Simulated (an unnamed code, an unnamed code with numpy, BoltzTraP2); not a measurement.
## CrAgS2: Seebeck coefficient, 300 K against p-type doping, fitted and tested on a withheld row

The database entry behind the starting cell differs from later determinations by our own check (c about 0.3 % short), so it need not match the best structure at ambient conditions.

System: CrAgS2, 1 Cr, 1 Ag and 2 S in the cell, space group R3m. Cell as run: a = 7.119, b = 7.119, c = 7.119 Å, angles 28.4, 28.4, 28.4°, 4 atoms. From the study “Band extrema and thermoelectric coefficients of CrAgS2”.

Method: DFT PBEsol, scalar-relativistic, plane waves, PAW (unnamed code). Settings shared by all rows: cutoff 420 eV, Gaussian occupations. A second conduction valley lies only 0.008 eV higher, about kT at 300 K or less and within the error of the functional, so it shares the electrons and the place of the minimum is not settled. Semilocal functionals usually give gaps that are too small, and light masses that are too light along with them. Spin–orbit coupling is left out, which can shift and split bands of the heavier elements. The cell is held at the given size, where this functional leaves a pressure of -3.4 GPa; gaps, masses and elastic constants belong to that cell. With a net moment the two band edges can belong to opposite spins, so this gap need not be an optical one.

Boltzmann transport in rigid bands with a constant relaxation time, without phonon drag. Mean of the diagonal.

Computed values, one withheld:

| p-type doping (cm⁻³) | Seebeck coefficient, 300 K (μV/K) |
| --- | --- |
| 1.000e17 | ? |
| 1.000e18 | 682.7 |
| 3.000e18 | 588.2 |
| 1.000e19 | 485.0 |
| 3.000e19 | 391.8 |
| 1.000e20 | 293.0 |
| 3.000e20 | 209.3 |
| 1.000e21 | 127.5 |

Q: Choose a law, fit it, and give the withheld Seebeck coefficient, 300 K (p-type doping = 1.000e17 cm⁻³).

**Law.** For a non-degenerate semiconductor the Seebeck coefficient moves by (k/e) ln 10 = 198 μV/K for each decade of carriers, a straight line in log10 n. Only rows with |S| over 200 μV/K (a picked bound, near the onset of degeneracy) and past any maximum of |S| are used. In symbols, S = c0 + c1 log10 n, with Seebeck coefficient, 300 K in μV/K.

**Fit.** Least squares on 6 rows: the means are 19.2385 for log10 n and 441.667 for the value; the sums about the means are Sxx = 4.34129 and Sxy = -833.329. So c1 = Sxy/Sxx = -191.954 and c0 = 441.667 − c1 × 19.2385 = 4134.57.

| p-type doping (cm⁻³) | log10 n | computed | fit | computed − fit |
| --- | --- | --- | --- | --- |
| 1.000e18 | 18 | 682.7 | 679.40 | 3.30 |
| 3.000e18 | 18.477 | 588.2 | 587.84 | 0.36 |
| 1.000e19 | 19 | 485.0 | 487.44 | -2.44 |
| 3.000e19 | 19.477 | 391.8 | 395.88 | -4.08 |
| 1.000e20 | 20 | 293.0 | 295.49 | -2.49 |
| 3.000e20 | 20.477 | 209.3 | 203.93 | 5.37 |

The slope is -192 μV/K a decade, 97 % of the non-degenerate 198.

**Prediction.** At p-type doping = 1.000e17 cm⁻³, log10 n = 17, so the law predicts 871.35 μV/K. The computed value is 880.0 μV/K, 8.65 above the prediction (1.0 % of it). The row lies beyond the fitted rows, so this is an extrapolation. The miss is 2.6 times the rms residual of the fit, 3.38.

Wall times in the study that this comes from, which may hold more runs than are used here (unnamed code, PBEsol, spin-polarised, CrAgS2, 4 atoms, cutoff 420 eV), all on 2 threads of Arm Neoverse V2, shared host:

| run | k-mesh | dense mesh | runs | wall time |
| --- | --- | --- | --- | --- |
| SCF | 6×6×6 | – | 1 | 11 s |
| relaxation of atoms | 9×9×9 | – | 1 | 1.8 min |
| SCF, dense-mesh levels and bands, from a saved state | 9×9×9 | 18×18×18 | 1 | 2 min |
| SCF and states at listed k-points, from a saved state | 9×9×9 | – | 3 | 25 to 62 s each |

[Hosts, paths, dates, database ids (printed as entryN), source tags and the programs' standing remarks are cut or masked in the printed files.]
